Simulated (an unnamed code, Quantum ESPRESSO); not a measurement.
# KCl (Pm-3m): third-order response

Which lines does KCl (Pm-3m) show in Raman and infrared spectra?

Method: DFT LDA, scalar-relativistic, plane waves, PseudoDojo norm-conserving pseudopotentials, in Quantum ESPRESSO 8.0 development, patched.

**1. The structure**

The structure is cubic, space group Pm-3m (No. 221). Conventional cell: a = 3.839 Å, b = 3.839 Å, c = 3.839 Å, α = 90.00°, β = 90.00°, γ = 90.00°. Nearest to K lie 8 Cl at 3.32 Å. Nearest to Cl lie 8 K at 3.32 Å. Farther neighbours and most contacts between anions are not listed.

**2. A probe with smearing**

Before anything dear is run, a loose run with smearing shows whether this is a metal and how far the cell is from rest.

Input file probe.in:

```
&control
   calculation = 'scf'
   prefix = 'x'
   outdir = './tmp'
   pseudo_dir = './pseudo'
   tprnfor = .true.
   tstress = .true.
   verbosity = 'high'
/
&system
   ibrav = 0
   nat = 2
   ntyp = 2
   ecutwfc = 72.0
   occupations = 'smearing'
   smearing = 'gaussian'
   degauss = 0.01
/
&electrons
   conv_thr = 1.0d-07
   mixing_beta = 0.7
   electron_maxstep = 100
/
ATOMIC_SPECIES
 K      39.0983  K.upf
 Cl     35.4500  Cl.upf
CELL_PARAMETERS angstrom
     3.839196000    0.000000000    0.000000000
     0.000000000    3.839196000    0.000000000
     0.000000000    0.000000000    3.839196000
ATOMIC_POSITIONS crystal
 K      0.000000000   0.000000000   0.000000000
 Cl     0.500000000   0.500000000   0.500000000
K_POINTS automatic
 6 6 6 0 0 0
```

Command:

```bash
> OMP_NUM_THREADS=1 mpirun -n 2 pw.x -nk 2 -in probe.in > probe.out
```

Output:

```text
[banners, grids, parts of the stress and lines that vanish by symmetry left out]
Program PWSCF v.8.0dev
     Message from routine setup:
     using ibrav=0 with symmetry is DISCOURAGED, use correct ibrav instead
[...]
kinetic-energy cutoff     =      72.0000  Ry
     charge density cutoff     =     288.0000  Ry
     scf convergence threshold =      1.0E-07
[...]
Exchange-correlation= SLA-PW-NOGX-NOGC
                           (   1   4   0   0   0   0   0)
[...]
48 Sym. Ops., with inversion, found
[...]
(     0          1          0      )
                  (     0          0          1      )
[...]
(  0.0000000  1.0000000  0.0000000 )
                  (  0.0000000  0.0000000  1.0000000 )
[...]
(     0         -1          0      )
                  (     0          0          1      )
[...]
(     0          0          1      )
                  (     1          0          0      )
[...]
( -1.0000000  0.0000000  0.0000000 )
                  (  0.0000000  1.0000000  0.0000000 )
[...]
number of k points=    20  Gaussian smearing, width (Ry)=  0.0100
[...]
c_bands:  1 eigenvalues not converged
[...]
End of self-consistent calculation
[...]
the Fermi energy is     3.4863 ev
!    total energy              =     -92.92149975 Ry
[...]
convergence has been achieved in   6 iterations
[...]
atom    1 type  1   force =     0.00000000    0.00000000    0.00000000
     atom    2 type  2   force =     0.00000000    0.00000000    0.00000000
[...]
Total force =     0.000000     Total SCF correction =     0.000000
[...]
total   stress  (Ry/bohr**3)                   (kbar)     P=      -31.68
[...]
XML data file, charge density, pseudopotentials, collected wavefunctions

   JOB DONE.
```

Run time: 5.4 s. Hardware: 2 MPI ranks of Intel Xeon Platinum 8375C at 2.90GHz (Ice Lake), shared host; 10 s of CPU time.

Numbers from this step:

* volume per atom: 28.29 Å³
* pressure: -3.168 GPa
* gap on the k-mesh: 4.364 eV

A gap of 4.4 eV opens on this mesh, so the crystal is taken as an insulator; the start stands at -3.2 GPa.

**3. Relaxation**

The relaxation runs at a cutoff a fifth above that of the response, since stress converges more slowly with the basis than frequencies do. Forces and stress are brought to rest with tight thresholds.

Input file relax.in:

```
&control
   calculation = 'vc-relax'
   prefix = 'x'
   outdir = './tmp'
   pseudo_dir = './pseudo'
   tprnfor = .true.
   tstress = .true.
   forc_conv_thr = 2.0d-05
   etot_conv_thr = 1.0d-07
   nstep = 40
/
&system
   ibrav = 0
   nat = 2
   ntyp = 2
   ecutwfc = 86
   occupations = 'fixed'
   nbnd = 10
/
&electrons
   conv_thr = 1.0d-11
   mixing_beta = 0.7
   electron_maxstep = 100
/
&ions
/
&cell
   press_conv_thr = 0.2
/
ATOMIC_SPECIES
 K      39.0983  K.upf
 Cl     35.4500  Cl.upf
CELL_PARAMETERS angstrom
     3.839196000    0.000000000    0.000000000
     0.000000000    3.839196000    0.000000000
     0.000000000    0.000000000    3.839196000
ATOMIC_POSITIONS crystal
 K      0.000000000   0.000000000   0.000000000
 Cl     0.500000000   0.500000000   0.500000000
K_POINTS automatic
 6 6 6 0 0 0
```

Command:

```bash
> OMP_NUM_THREADS=1 mpirun -n 2 pw.x -nk 2 -in relax.in > relax.out
```

Output:

```text
[banners, grids, parts of the stress and lines that vanish by symmetry left out]
[banner, memory and clock lines left out]
Program PWSCF v.8.0dev

[...]
kinetic-energy cutoff     =      86.0000  Ry
     charge density cutoff     =     344.0000  Ry
     scf convergence threshold =      1.0E-11
[...]
energy convergence thresh.=      1.0E-07
     force convergence thresh. =      2.0E-05
     press convergence thresh. =      2.0E-01
     Exchange-correlation= SLA-PW-NOGX-NOGC
                           (   1   4   0   0   0   0   0)
[...]
48 Sym. Ops., with inversion, found
[...]
number of k points=    20
[...]
c_bands:  1 eigenvalues not converged
[...]
End of self-consistent calculation
[...]
highest occupied, lowest unoccupied level (ev):     1.9265    6.2906
!    total energy              =     -92.92151460 Ry
[...]
convergence has been achieved in   9 iterations
[...]
atom    1 type  1   force =     0.00000000    0.00000000    0.00000000
     atom    2 type  2   force =     0.00000000    0.00000000    0.00000000
     Total force =     0.000000     Total SCF correction =     0.000000
[...]
total   stress  (Ry/bohr**3)                   (kbar)     P=      -31.63
[...]
number of bfgs steps    =   0
[...]
CELL_PARAMETERS (angstrom)
[...]
ATOMIC_POSITIONS (crystal)
K                0.0000000000        0.0000000000        0.0000000000
Cl               0.5000000000        0.5000000000        0.5000000000
[...]
New effective cutoffs (rho, wfc):  347.24   86.89
[...]
End of self-consistent calculation
[...]
highest occupied, lowest unoccupied level (ev):     2.0557    6.4855
!    total energy              =     -92.92279156 Ry
[...]
convergence has been achieved in   7 iterations
[...]
atom    1 type  1   force =     0.00000000    0.00000000    0.00000000
     atom    2 type  2   force =     0.00000000    0.00000000    0.00000000
     Total force =     0.000000     Total SCF correction =     0.000000
[...]
total   stress  (Ry/bohr**3)                   (kbar)     P=      -29.67
[...]
number of bfgs steps    =   1
[...]
WARNING: bfgs curvature condition failed, Theta= 0.862
[...]
CELL_PARAMETERS (angstrom)
[...]
ATOMIC_POSITIONS (crystal)
K                0.0000000000        0.0000000000        0.0000000000
Cl               0.5000000000        0.5000000000        0.5000000000
[...]
New effective cutoffs (rho, wfc):  352.94   88.32
[...]
End of self-consistent calculation
[...]
highest occupied, lowest unoccupied level (ev):     2.2559    6.7887
!    total energy              =     -92.92451905 Ry
[...]
convergence has been achieved in   8 iterations
[...]
atom    1 type  1   force =     0.00000000    0.00000000    0.00000000
     atom    2 type  2   force =     0.00000000    0.00000000    0.00000000
     Total force =     0.000000     Total SCF correction =     0.000000
[...]
total   stress  (Ry/bohr**3)                   (kbar)     P=      -26.30
[...]
number of bfgs steps    =   2
[...]
CELL_PARAMETERS (angstrom)
[...]
ATOMIC_POSITIONS (crystal)
[...]
New effective cutoffs (rho, wfc):  361.75   90.53
[...]
End of self-consistent calculation
[...]
Total force =     0.000000     Total SCF correction =     0.000000
[...]
total   stress  (Ry/bohr**3)                   (kbar)     P=       -7.99
[...]
number of bfgs steps    =   4
[...]
CELL_PARAMETERS (angstrom)
[...]
ATOMIC_POSITIONS (crystal)
[...]
New effective cutoffs (rho, wfc):  384.56   96.23
[...]
c_bands: 1 eigenvalues not converged on the other pools
[...]
highest occupied, lowest unoccupied level (ev):     3.4195    8.5751
!    total energy              =     -92.92879807 Ry
[...]
convergence has been achieved in   7 iterations
[...]
atom    1 type  1   force =     0.00000000    0.00000000    0.00000000
     atom    2 type  2   force =     0.00000000    0.00000000    0.00000000
     Total force =     0.000000     Total SCF correction =     0.000000
[...]
total   stress  (Ry/bohr**3)                   (kbar)     P=        1.67
[...]
number of bfgs steps    =   5
[...]
CELL_PARAMETERS (angstrom)
[...]
ATOMIC_POSITIONS (crystal)
[...]
New effective cutoffs (rho, wfc):  383.02   95.85
[...]
highest occupied, lowest unoccupied level (ev):     3.3608    8.4840
!    total energy              =     -92.92880842 Ry
[...]
convergence has been achieved in   7 iterations
[...]
atom    1 type  1   force =     0.00000000    0.00000000    0.00000000
     atom    2 type  2   force =     0.00000000    0.00000000    0.00000000
     Total force =     0.000000     Total SCF correction =     0.000000
[...]
total   stress  (Ry/bohr**3)                   (kbar)     P=       -0.10
[...]
number of bfgs steps    =   6
[...]
CELL_PARAMETERS (angstrom)
[...]
ATOMIC_POSITIONS (crystal)
[...]
New effective cutoffs (rho, wfc):  383.11   95.87
[...]
End of self-consistent calculation
[...]
highest occupied, lowest unoccupied level (ev):     3.3641    8.4891
!    total energy              =     -92.92880846 Ry
[...]
convergence has been achieved in   5 iterations
[...]
atom    1 type  1   force =     0.00000000    0.00000000    0.00000000
     atom    2 type  2   force =     0.00000000    0.00000000    0.00000000
     Total force =     0.000000     Total SCF correction =     0.000000
[...]
total   stress  (Ry/bohr**3)                   (kbar)     P=       -0.00
[...]
bfgs converged in   8 scf cycles and   7 bfgs steps
[...]
End of BFGS Geometry Optimization
     Final enthalpy           =     -92.9288084567 Ry
     File ./tmp/x.bfgs deleted, as requested
[...]
CELL_PARAMETERS (angstrom)
[...]
ATOMIC_POSITIONS (crystal)
K                0.0000000000        0.0000000000        0.0000000000
Cl               0.5000000000        0.5000000000        0.5000000000
[...]
Final scf calculation at the relaxed structure.
[...]
kinetic-energy cutoff     =      86.0000  Ry
     charge density cutoff     =     344.0000  Ry
     scf convergence threshold =      1.0E-13
[...]
press convergence thresh. =      2.0E-01
     Exchange-correlation= SLA-PW-NOGX-NOGC
                           (   1   4   0   0   0   0   0)
[...]
48 Sym. Ops., with inversion, found
[...]
number of k points=    20
[...]
c_bands:  1 eigenvalues not converged
     c_bands:  1 eigenvalues not converged
[...]
End of self-consistent calculation
[...]
highest occupied, lowest unoccupied level (ev):     3.3641    8.4891
!    total energy              =     -92.92880242 Ry
[...]
convergence has been achieved in  11 iterations
[...]
atom    1 type  1   force =     0.00000000    0.00000000    0.00000000
     atom    2 type  2   force =     0.00000000    0.00000000    0.00000000
     Total force =     0.000000     Total SCF correction =     0.000000
[...]
total   stress  (Ry/bohr**3)                   (kbar)     P=       -0.02
[...]
XML data file, charge density, pseudopotentials, collected wavefunctions
```

Wall time 55 s (2 MPI ranks); 1.8 min of CPU time.

Step by step:

```csv
step,energy less that of the first step (eV),largest force (eV/Å),pressure (GPa),volume (Å³)
1,0.0000,0.0000,-3.16,56.59
2,-0.0174,0.0000,-2.97,55.68
3,-0.0409,0.0000,-2.63,54.34
4,-0.0697,0.0000,-2.02,52.36
5,-0.0955,0.0000,-0.80,49.49
6,-0.0991,0.0000,0.17,47.77
7,-0.0992,0.0000,-0.01,48.06
8,-0.0992,0.0000,0.00,48.05
9,-0.0992,0.0000,0.00,48.05
```

```csv
"conventional cell, symmetrised",before,after,change
a (Å),3.839,3.635,-5.3 %
b (Å),3.839,3.635,-5.3 %
c (Å),3.839,3.635,-5.3 %
volume (Å³/atom),28.29,24.02,-15.1 %
```

Final coordinates:

```xyz
2
Lattice="3.6354 0.0000 0.0000 0.0000 3.6354 0.0000 0.0000 0.0000 3.6354" Properties=species:S:1:pos:R:3 pbc="T T T"
K     0.0000    0.0000    0.0000
Cl    1.8177    1.8177    1.8177
```

The last row of the table of steps is pw.x's closing run on a basis chosen anew for the final cell, so its energy can jump.

Read from the output:

```
volume per atom   : 24.02 Å³
pressure          : -0.002 GPa
gap on the k-mesh : 5.125 eV
```

The volume changes by -15.1 % from the cell with which this run began.

**4. Ground state**

The response is built on this ground state, so it is converged far tighter than an energy would need. With a gap, occupations are fixed, which also allows the response to an electric field.

Input file scf.in:

```
&control
   calculation = 'scf'
   prefix = 'x'
   outdir = './tmp'
   pseudo_dir = './pseudo'
   tprnfor = .true.
   tstress = .true.
/
&system
   ibrav = 0
   nat = 2
   ntyp = 2
   ecutwfc = 72.0
   occupations = 'fixed'
   nbnd = 10
/
&electrons
   conv_thr = 1.0d-12
   mixing_beta = 0.7
   electron_maxstep = 100
/
ATOMIC_SPECIES
 K      39.0983  K.upf
 Cl     35.4500  Cl.upf
CELL_PARAMETERS angstrom
     3.635420774    0.000000000    0.000000000
     0.000000000    3.635420774    0.000000000
     0.000000000    0.000000000    3.635420774
ATOMIC_POSITIONS crystal
 K      0.000000000   0.000000000   0.000000000
 Cl     0.500000000   0.500000000   0.500000000
K_POINTS automatic
 6 6 6 0 0 0
```

Command:

```bash
> OMP_NUM_THREADS=1 mpirun -n 2 pw.x -nk 2 -in scf.in > scf.out
```

Output:

```text
[banners, grids, parts of the stress and lines that vanish by symmetry left out]
[banner, memory and clock lines left out]
Program PWSCF v.8.0dev

[...]
kinetic-energy cutoff     =      72.0000  Ry
     charge density cutoff     =     288.0000  Ry
     scf convergence threshold =      1.0E-12
[...]
Exchange-correlation= SLA-PW-NOGX-NOGC
                           (   1   4   0   0   0   0   0)
[...]
48 Sym. Ops., with inversion, found
[...]
number of k points=    20
[...]
c_bands:  1 eigenvalues not converged
[...]
End of self-consistent calculation
[...]
highest occupied, lowest unoccupied level (ev):     3.3641    8.4891
!    total energy              =     -92.92878763 Ry
[...]
convergence has been achieved in  10 iterations
[...]
atom    1 type  1   force =     0.00000000    0.00000000    0.00000000
     atom    2 type  2   force =     0.00000000    0.00000000    0.00000000
     Total force =     0.000000     Total SCF correction =     0.000000
[...]
total   stress  (Ry/bohr**3)                   (kbar)     P=       -0.06
[...]
XML data file, charge density, pseudopotentials, collected wavefunctions
```

The job ended after 6.2 s (2 MPI ranks; 12 s of CPU time).

This step gave:

```yaml
pressure: -0.006000 GPa
```

The cell stands at -0.0060 GPa, close enough for phonons.

[end of part 1 of 3]

[Host names and launcher messages were left out of these logs when they were recorded.]

[Logs are printed without paths, hosts, clocks, repeated set-up lines and the standing remarks that a program may print on its own settings, such as how far it seeks lower states.]

[Hosts, paths, dates, database ids (printed as entryN), source tags and the programs' standing remarks are cut or masked in the printed files.]
